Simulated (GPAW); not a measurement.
# Near-edge structure at the P K edge of SnP (I4mm)

What does one-electron theory with a core hole give for the P K edge of SnP (I4mm)?

Main program and level: GPAW 26.7.0; X-ray absorption from dipole matrix elements to empty bands, plane-wave PAW LDA.

### Step 1. The starting structure

The structure is tetragonal, space group I4mm (No. 107). Conventional cell: a = 3.831 Å, b = 3.831 Å, c = 5.963 Å, α = 90.00°, β = 90.00°, γ = 90.00°. Nearest to Sn lie 5 P at 2.55 to 2.74 Å. Nearest to P lie 5 Sn at 2.55 to 2.74 Å. Farther neighbours are not listed.

### Step 2. Ground state of the crystal

The ground state comes first: it tells whether the system has a gap, which decides how the excited electron is treated.

Contents of scf.py:

```python
import numpy as np
from ase import Atoms
from ase.parallel import parprint, paropen
from gpaw import GPAW, PW, FermiDirac, Mixer, MixerDif, setup_paths
from gpaw.test import gen
setup_paths.insert(0, '.')
gen('P', name='nch1s', xcname='LDA', corehole=(1, 0, 0), write_xml=True)
from gpaw.mpi import world
world.barrier()

atoms = Atoms('SnP',
    cell=[[-1.9155, 1.9155, 2.9815],
     [1.9155, -1.9155, 2.9815],
     [1.9155, 1.9155, -2.9815]],
    scaled_positions=[[0, 0, 0],
     [0.428, 0.428, 0]],
    pbc=True)
atoms.calc = calc = GPAW(legacy_gpaw=True, mode=PW(430, force_complex_dtype=True), xc='LDA', setups={1: 'nch1s'},
    kpts={'size': (9, 9, 9), 'gamma': True}, occupations=FermiDirac(0.05),
    charge=0, mixer=Mixer(0.1, 5, 50), maxiter=150,
    convergence={'density': 0.0001, 'eigenstates': 1e-6}, txt='scf.txt')
energy = atoms.get_potential_energy() + calc.get_reference_energy()
ef = calc.get_fermi_level()
out = dict(energy=energy, fermi=ef, forces=atoms.get_forces().tolist())
parprint(f'all-electron energy {energy:.4f} eV, Fermi level {ef:.4f} eV')
ev = np.array([[calc.get_eigenvalues(k, s) for k in range(len(calc.get_ibz_k_points()))] for s in range(calc.get_number_of_spins())])
out['homo'], out['lumo'], out['counts'] = ev[ev < ef].max(), ev[ev > ef].min(), sorted(set((ev < ef).sum((0, 2)).tolist()))
out['filled'] = (ev[:, 0] < ef).sum(1).tolist()
import json
with paropen('out.json', 'w') as f:
    json.dump(out, f)
```

Started as:

```
OMP_NUM_THREADS=1 mpirun -n 4 gpaw python scf.py
```

Numbers of over 12 decimals in the logs are rounded to 6 here.

Output:

```text
Input parameters:
  convergence: {density: 0.0001,
                eigenstates: 1e-06}
  kpts: {gamma: True,
         size: (9, 9, 9)}
  maxiter: 150
  mixer: {backend: pulay,
          beta: 0.1,
          method: separate,
          nmaxold: 5,
          weight: 50}
  mode: {ecut: 430.0,
         force_complex_dtype: True,
         name: pw}
  occupations: {fixmagmom: False,
                name: fermi-dirac,
                width: 0.05}
  setups: {1: nch1s}

Initialize ...

[... PAW data sets ...]

Reference energy: -177138.192621  # eV

Spin-paired calculation

[... convergence settings ...]
Symmetries present (total): 8
  [... symmetry matrices ...]

729 k-points: 9 x 9 x 9 Monkhorst-Pack grid
75 k-points in the irreducible part of the Brillouin zone
       k-points in crystal coordinates                weights
   0:     0.00000000    0.00000000    0.00000000          1/729
   1:     0.11111111   -0.11111111    0.00000000          4/729
   2:     0.11111111   -0.11111111    0.11111111          4/729
   3:     0.11111111    0.00000000    0.00000000          8/729
   4:     0.11111111    0.11111111   -0.11111111          2/729
   5:     0.22222222   -0.22222222    0.00000000          4/729
   6:     0.22222222   -0.22222222    0.11111111          8/729
   7:     0.22222222   -0.22222222    0.22222222          4/729
   8:     0.22222222   -0.11111111    0.00000000         16/729
   9:     0.22222222   -0.11111111    0.11111111          8/729
          ...
  74:     0.44444444    0.44444444    0.44444444          8/729

Wave functions: Plane wave expansion
  Cutoff energy: 430.000 eV
  Number of coefficients (min, max): 866, 903
  Pulay-stress correction: 0.000000 eV/Ang^3 (de/decut=0.000000)
  Using FFTW library
  Wavefunction extrapolation:
    Improved wavefunction reuse through dual PAW basis

Occupation numbers: Fermi-Dirac:
  width: 0.0500  # eV

Eigensolver
   Davidson(niter=2)

Densities:
  Coarse grid: 20*20*20 grid
  Fine grid: 40*40*40 grid
  Total Charge: 0.000000

Density mixing:
  Method: separate
  Backend: pulay
  Linear mixing parameter: 0.1
  old densities: 5
  Width of damping distribution: 1.1
  Damping of long wavelength oscillations: 50

[... Hamiltonian set-up ...]
Number of atoms: 2
Number of atomic orbitals: 13
Number of bands in calculation: 13
Number of valence electrons: 19
Bands to converge: occupied

... initialized

Initializing position-dependent things.

Density initialized from atomic densities
Creating initial wave functions:
  13 bands from LCAO basis set

       P

       Sn

Atomic positions and initial magnetic moments

Positions:
   0 Sn     0.000000    0.000000    0.000000    ( 0.0000,  0.0000,  0.0000)
   1 P      0.000000   -0.000000    2.552164    ( 0.0000,  0.0000,  0.0000)

Unit cell:
           periodic     x           y           z      points  spacing
  1. axis:    yes   -1.915500    1.915500    2.981500    20     0.1612
  2. axis:    yes    1.915500   -1.915500    2.981500    20     0.1612
  3. axis:    yes    1.915500    1.915500   -2.981500    20     0.1354

  Lengths:   4.028352   4.028352   4.028352
  Angles:  123.215583 123.215583  84.515206

Effective grid spacing dv^(1/3) = 0.1762

iter:   1   -10.927876
iter:   2   -10.874578   -1.38  -1.27
iter:   3   -10.771523   -1.96  -1.35
iter:   4   -10.768804   -3.23  -1.70
iter:   5   -10.765889c  -3.48  -1.85
iter:   6   -10.765586c  -4.43  -2.68
iter:   7   -10.765518c  -4.96  -2.89
iter:   8   -10.765470c  -5.05  -3.08
iter:   9   -10.765460c  -6.47c -3.38
iter:  10   -10.765470c  -6.24c -3.43
iter:  11   -10.765479c  -6.52c -3.46
iter:  12   -10.765458c  -5.93  -3.37
iter:  13   -10.765457c  -6.51c -3.91
iter:  14   -10.765457c  -7.74c -4.14c

Converged after 14 iterations.

Dipole moment: (0.000000, -0.000000, -0.426655) |e|*Ang

Energy contributions relative to reference atoms: (reference = -177138.192621)

Kinetic:        +11.942576
Potential:      -10.925431
External:        +0.000000
XC:             -11.780860
Entropy (-ST):   -0.006373
Local:           +0.001444
SIC:             +0.000000
--------------------------
Free energy:    -10.768644
Extrapolated:   -10.765457

Showing only first 2 kpts
 Kpt  Band  Eigenvalues  Occupancy
  0     7      5.64984    2.00000
  0     8      5.64984    2.00000
  0     9      5.99748    2.00000
  0    10     11.18859    0.00000

  1     7      5.24205    2.00000
  1     8      5.60401    2.00000
  1     9      7.63094    0.00041
  1    10     10.63024    0.00000

Fermi level: 7.20604

No gap
No difference between direct/indirect transitions

Forces in eV/Ang:
  0 Sn    0.00000    0.00000   -0.23450
  1 P     0.00000    0.00000    0.24562
Scalar-relativistic atomic LDA calculation for P (Phosphorus, Z=15)
Core hole in 1s state (1s occupation: 2.0)
450 radial gridpoints.
|------------------------------------------------|
|------------------------------------------------|
[... the atom generator's iteration count ...]

Energy contributions:
-------------------------
Kinetic:     +341.479749
XC:           -21.839194
Potential:   -660.402537
-------------------------
Total:       -340.761981

state      eigenvalue         ekin         rmax
-----------------------------------------------
1s^2.0 :   -76.281580   106.327718        0.068
2s^2.0 :    -6.362337    15.621703        0.420
2p^6.0 :    -4.575935    14.804944        0.354
3s^2.0 :    -0.515028     2.181743        1.565
3p^3.0 :    -0.205646     1.462587        1.827
-----------------------------------------------
(units: Bohr and Hartree)

Generating PAW setup
Kinetic energy of the core from tauc = 333.550059
Cutoffs:
rc(s)=1.800
rc(p)=1.800
rc(d)=1.800
rc(vbar)=1.620
rc(comp)=1.800
rc(nct)=1.800

Kinetic energy of the core states: 332.728503
Charge: 0.0
Core electrons: 10.0
Valence electrons: 5.0
Pseudo-core charge: 0.181656
Shape function alpha=3.086
Pseudo-electron charge 5.454854
state    eigenvalue         norm
--------------------------------
3s(2) :    -0.515028     1.126397
*s    :     0.484972
3p(3) :    -0.205646     1.006802
*p    :     0.794354
*d    :     0.000000
--------------------------------

Diagonalizing with gridspacing h=0.050

state   all-electron     PAW
-------------------------------
3s:      -0.515028    -0.515337
3p:      -0.205646    -0.205904
*d:                    0.038554
*f:                    0.072541
-------------------------------
all-electron energy -177148.9581 eV, Fermi level 7.2060 eV
```

It took 6.1 s on 4 MPI ranks of Intel Xeon Platinum 8488C (Sapphire Rapids), shared host; peak memory 0.18 GiB.

The mesh shows no gap, so the system is treated as a metal and the core electron is put at the Fermi level (neutral cell).

### Step 3. Spectrum without a core hole, P atom 2

This cheap baseline ignores the attraction of the hole: it shows the absorber's empty states as they are in the ground state. The data set with a hole of occupation 0 only carries the core orbital.

The absorber has 1 Sn at 2.55 Å and 4 Sn at 2.74 Å (distorted square pyramidal, site symmetry 4mm).

Contents of xas.py:

```python
import numpy as np
from ase import Atoms
from ase.parallel import parprint, paropen
from gpaw import GPAW, PW, FermiDirac, Mixer, MixerDif, setup_paths
from gpaw.test import gen
setup_paths.insert(0, '.')
gen('P', name='nch1s', xcname='LDA', corehole=(1, 0, 0), write_xml=True)
from gpaw.mpi import world
world.barrier()

atoms = Atoms('SnP',
    cell=[[-1.9155, 1.9155, 2.9815],
     [1.9155, -1.9155, 2.9815],
     [1.9155, 1.9155, -2.9815]],
    scaled_positions=[[0, 0, 0],
     [0.428, 0.428, 0]],
    pbc=True)
atoms.calc = calc = GPAW(legacy_gpaw=True, mode=PW(430, force_complex_dtype=True), xc='LDA', setups={1: 'nch1s'},
    kpts={'size': (12, 12, 12), 'gamma': True}, occupations=FermiDirac(0.1),
    charge=0, mixer=Mixer(0.1, 5, 50), maxiter=150,
    convergence={'density': 0.0001, 'eigenstates': 1e-6}, txt='scf.txt')
energy = atoms.get_potential_energy() + calc.get_reference_energy()
ef = calc.get_fermi_level()
out = dict(energy=energy, fermi=ef, forces=atoms.get_forces().tolist())
parprint(f'all-electron energy {energy:.4f} eV, Fermi level {ef:.4f} eV')
ev = np.array([[calc.get_eigenvalues(k, s) for k in range(len(calc.get_ibz_k_points()))] for s in range(calc.get_number_of_spins())])
out['homo'], out['lumo'], out['counts'] = ev[ev < ef].max(), ev[ev > ef].min(), sorted(set((ev < ef).sum((0, 2)).tolist()))
out['filled'] = (ev[:, 0] < ef).sum(1).tolist()

from ase.units import Ha
from gpaw.xas import dipole_matrix_elements
nb = int(calc.get_number_of_electrons() / 2) + 29
top = nb
nscf = calc.fixed_density(kpts={'size': (11, 11, 11), 'gamma': True},
    convergence={'eigenstates': 1.0}, txt='nscf.txt')
nscf.diagonalize_full_hamiltonian(nbands=nb)
cell = atoms.cell.array
ops = [cell.T @ U.T @ np.linalg.inv(cell.T) for U in nscf.wfs.kd.symmetry.op_scc]
E = np.arange(-25, 34, 0.1)
fwhm = np.interp(E, [4, 25], [0.9, 3.5])
Y, X, zero, highest = 0, 0, 1e9, 1e9
for spin in range(nscf.get_number_of_spins()):
    wfs = nscf.wfs
    mine = wfs.bd.get_slice()  # this rank's bands
    A = dipole_matrix_elements(wfs.setups[1])
    eps = np.zeros((wfs.kd.nibzkpts, nb))
    d = np.zeros((3, A.shape[1], wfs.kd.nibzkpts, nb), complex)
    for kpt in wfs.kpt_u:
        if kpt.s == spin and 1 in kpt.P_ani:
            eps[kpt.k, mine] = kpt.eps_n * Ha
            d[:, :, kpt.k, mine] = (kpt.weight * wfs.nspins / 2) ** 0.5 * np.inner(A, kpt.P_ani[1])
    world.sum(eps)
    world.sum(d)
    T = np.einsum('amkn,bmkn->abkn', d, d.conj()).real
    T = sum(np.einsum('ai,ijkn,bj->abkn', R, T, R) for R in ops) / len(ops)
    empty = eps > ef
    zero, highest = min(zero, eps[empty].min()), min(highest, eps[:, top - 1].min())
    lines = [(eps, T, empty)] if spin == 0 else lines + [(eps, T, empty)]
for eps, T, empty in lines:
    f = np.einsum('aakn->akn', T).reshape(3, -1)
    x = eps.ravel() - zero
    w = np.interp(x, E, fwhm) / 2.35482
    g = np.exp(-0.5 * ((E[:, None] - x) / w) ** 2) / (w * (2 * np.pi) ** 0.5)
    Y = Y + (f * empty.ravel()) @ g.T
    X = X + (f * ~empty.ravel()) @ g.T
out.update(E=E.round(2).tolist(), xas=Y.tolist(), xes=X.tolist(), zero=zero, valid=highest - zero, nk=len(eps), nb=nb)
for i in range(0, len(E), 10):
    parprint(f'{E[i]:7.2f}', *(f'{v:10.3e}' for v in Y[:, i]))
import json
with paropen('out.json', 'w') as f:
    json.dump(out, f)
```

Started as:

```
OMP_NUM_THREADS=1 mpirun -n 4 gpaw python xas.py
```

Output:

```text
Input parameters:
  convergence: {density: 0.0001,
                eigenstates: 1e-06}
  kpts: {gamma: True,
         size: (12, 12, 12)}
  maxiter: 150
  mixer: {backend: pulay,
          beta: 0.1,
          method: separate,
          nmaxold: 5,
          weight: 50}
  mode: {ecut: 430.0,
         force_complex_dtype: True,
         name: pw}
  occupations: {fixmagmom: False,
                name: fermi-dirac,
[...]
*p    :     0.794354
*d    :     0.000000
--------------------------------

Diagonalizing with gridspacing h=0.050

state   all-electron     PAW
-------------------------------
3s:      -0.515028    -0.515337
3p:      -0.205646    -0.205904
*d:                    0.038554
*f:                    0.072541
-------------------------------
all-electron energy -177148.9666 eV, Fermi level 7.0692 eV
[...]
32.00  4.193e-06  4.193e-06  4.477e-06
  33.00  4.101e-06  4.101e-06  4.160e-06
[key lines of the parts left out:]
Converged after 15 iterations.
Dipole moment: (0.000000, 0.000000, -0.428599) |e|*Ang
Free energy:    -10.782455
Fermi level: 7.06924
```

Elapsed: 45 s, on 4 MPI ranks; peak memory 0.3 GiB; 3 min of CPU time.

The P K spectrum, P atom 2, no core hole (energy from the lowest empty level; intensity scaled to a mean of 1 over the first 20 eV; polarised curves are means over the symmetry-equivalent atoms):

```csv
E (eV),isotropic,ε ⊥ c,ε ∥ c
-2.0,0.00,0.00,0.00
-1.5,0.00,0.00,0.00
-1.0,0.00,0.00,0.00
-0.5,0.06,0.07,0.05
0.0,0.42,0.50,0.26
0.5,1.01,1.30,0.45
1.0,1.16,1.53,0.43
1.5,0.72,0.85,0.46
2.0,0.64,0.54,0.83
2.5,1.02,0.81,1.46
3.0,1.47,1.18,2.06
3.5,1.63,1.47,1.95
4.0,1.82,1.87,1.71
4.5,2.06,2.16,1.88
5.0,1.99,2.00,1.98
5.5,1.87,1.87,1.86
6.0,1.71,1.77,1.61
6.5,1.50,1.54,1.41
7.0,1.36,1.45,1.18
7.5,1.30,1.47,0.97
8.0,1.11,1.30,0.72
8.5,0.86,1.03,0.52
9.0,0.69,0.81,0.44
9.5,0.59,0.66,0.44
10.0,0.55,0.57,0.50
10.5,0.55,0.51,0.65
11.0,0.60,0.47,0.86
11.5,0.67,0.47,1.06
12.0,0.73,0.52,1.15
12.5,0.78,0.62,1.11
13.0,0.81,0.71,1.00
13.5,0.81,0.77,0.89
14.0,0.80,0.78,0.83
14.5,0.78,0.75,0.82
15.0,0.78,0.75,0.84
15.5,0.79,0.76,0.87
16.0,0.81,0.77,0.88
16.5,0.81,0.78,0.86
17.0,0.79,0.77,0.83
17.5,0.77,0.76,0.80
18.0,0.76,0.74,0.78
18.5,0.74,0.73,0.77
19.0,0.73,0.72,0.76
19.5,0.72,0.71,0.74
20.0,0.71,0.71,0.72
20.5,0.71,0.72,0.70
21.0,0.72,0.74,0.68
21.5,0.74,0.78,0.67
22.0,0.77,0.82,0.66
22.5,0.80,0.87,0.66
23.0,0.84,0.92,0.67
23.5,0.88,0.98,0.70
24.0,0.93,1.03,0.74
24.5,0.97,1.07,0.78
25.0,1.01,1.10,0.83
25.5,1.03,1.11,0.87
26.0,1.03,1.10,0.90
26.5,1.02,1.07,0.91
27.0,0.98,1.02,0.91
27.5,0.94,0.96,0.89
28.0,0.89,0.90,0.87
28.5,0.85,0.85,0.86
29.0,0.82,0.81,0.85
29.5,0.82,0.79,0.87
30.0,0.83,0.80,0.89
30.5,0.86,0.83,0.93
31.0,0.90,0.87,0.96
```

Main maxima below 24 eV (height): 0.8 eV (1.20), 4.6 eV (2.07) and 13.3 eV (0.82). A K edge sees empty p states on the absorber.

The same matrix elements for filled bands give the P K emission of P atom 2 (ground-state approximation; energy from the lowest empty level, largest value 1):

```csv
E (eV),emission
-24.00,0.00
-23.25,0.00
-22.50,0.00
-21.75,0.00
-21.00,0.00
-20.25,0.00
-19.50,0.00
-18.75,0.00
-18.00,0.00
-17.25,0.00
-16.50,0.00
-15.75,0.00
-15.00,0.00
-14.25,0.00
-13.50,0.00
-12.75,0.00
-12.00,0.01
-11.25,0.01
-10.50,0.01
-9.75,0.00
-9.00,0.01
-8.25,0.10
-7.50,0.18
-6.75,0.14
-6.00,0.12
-5.25,0.24
-4.50,0.41
-3.75,0.60
-3.00,0.84
-2.25,0.98
-1.50,0.93
-0.75,0.53
0.00,0.15
0.75,0.01
1.50,0.00
2.25,0.00
3.00,0.00
```

Emission maxima: -7.4 eV (0.19) and -2.0 eV (1.00).

### Step 4. Reference energy of the supercell

The photon energy needs a difference of total energies, so the cell and mesh of the coming hole run are first run without a hole.

scf.py: that of step 2 with these lines changed.

```diff
@@ -10,11 +10,17 @@
 
-atoms = Atoms('SnP',
-    cell=[[-1.9155, 1.9155, 2.9815],
-     [1.9155, -1.9155, 2.9815],
-     [1.9155, 1.9155, -2.9815]],
+atoms = Atoms('Sn4P4',
+    cell=[[3.831, -3.831, 0],
+     [-3.831, -3.831, 0],
+     [0, 3.831, -5.963]],
     scaled_positions=[[0, 0, 0],
-     [0.428, 0.428, 0]],
+     [0.75, 0.25, 0.5],
+     [0.5, 0.5, 0],
+     [0.25, 0.75, 0.5],
+     [0.786, 0.786, 0.572],
+     [0.536, 0.036, 0.072],
+     [0.286, 0.286, 0.572],
+     [0.036, 0.536, 0.072]],
     pbc=True)
-atoms.calc = calc = GPAW(legacy_gpaw=True, mode=PW(430, force_complex_dtype=True), xc='LDA', setups={1: 'nch1s'},
-    kpts={'size': (9, 9, 9), 'gamma': True}, occupations=FermiDirac(0.05),
+atoms.calc = calc = GPAW(legacy_gpaw=True, mode=PW(430, force_complex_dtype=True), xc='LDA', setups={4: 'nch1s'},
+    kpts={'size': (5, 5, 5), 'gamma': True}, occupations=FermiDirac(0.1),
     charge=0, mixer=Mixer(0.1, 5, 50), maxiter=150,
```

Started as:

```
OMP_NUM_THREADS=1 mpirun -n 4 gpaw python scf.py
```

Output:

```text
Input parameters:
  convergence: {density: 0.0001,
                eigenstates: 1e-06}
  kpts: {gamma: True,
         size: (5, 5, 5)}
  maxiter: 150
  mixer: {backend: pulay,
          beta: 0.1,
          method: separate,
          nmaxold: 5,
          weight: 50}
  mode: {ecut: 430.0,
         force_complex_dtype: True,
         name: pw}
  occupations: {fixmagmom: False,
                name: fermi-dirac,
[...]
<dir> UserWarning: Initial realspace grid (27,27,35) inconsistent with symmetries.
  warnings.warn(
<dir> UserWarning: Using symmetrized grid: (35,35,35).

  warnings.warn('Using symmetrized grid: ({},{},{}).\n'.format(*N_c))
<dir> UserWarning: Initial realspace grid (27,27,35) inconsistent with symmetries.
  warnings.warn(
<dir> UserWarning: Using symmetrized grid: (35,35,35).

  warnings.warn('Using symmetrized grid: ({},{},{}).\n'.format(*N_c))
all-electron energy -708595.9099 eV, Fermi level 7.0482 eV
[key lines of the parts left out:]
Converged after 14 iterations.
Dipole moment: (-0.000000, -3.167315, 14.950543) |e|*Ang
Free energy:    -43.163886
Fermi level: 7.04822
```

It took 23 s on 4 MPI ranks; peak memory 0.26 GiB.

Reference energy: -708595.910 eV with the cores included.

[end of part 1 of 3]

[Banner, clock and machine lines of the logs are left out without a mark of their own.]

[Logs are printed without paths, hosts, clocks, repeated set-up lines and the standing remarks that a program may print on its own settings, such as how far it seeks lower states.]

[Hosts, paths, dates, database ids (printed as entryN), source tags and the programs' standing remarks are cut or masked in the printed files.]

[Lists of maxima count a maximum above −3 eV only where it reaches 4 % of the highest in the window and stands out from its surroundings by 2 % of it (1.5 % where it reaches 55 %); shoulders and weaker maxima are passed over, and of the rest the first, up to two pre-edge ones and the few strongest are named.]
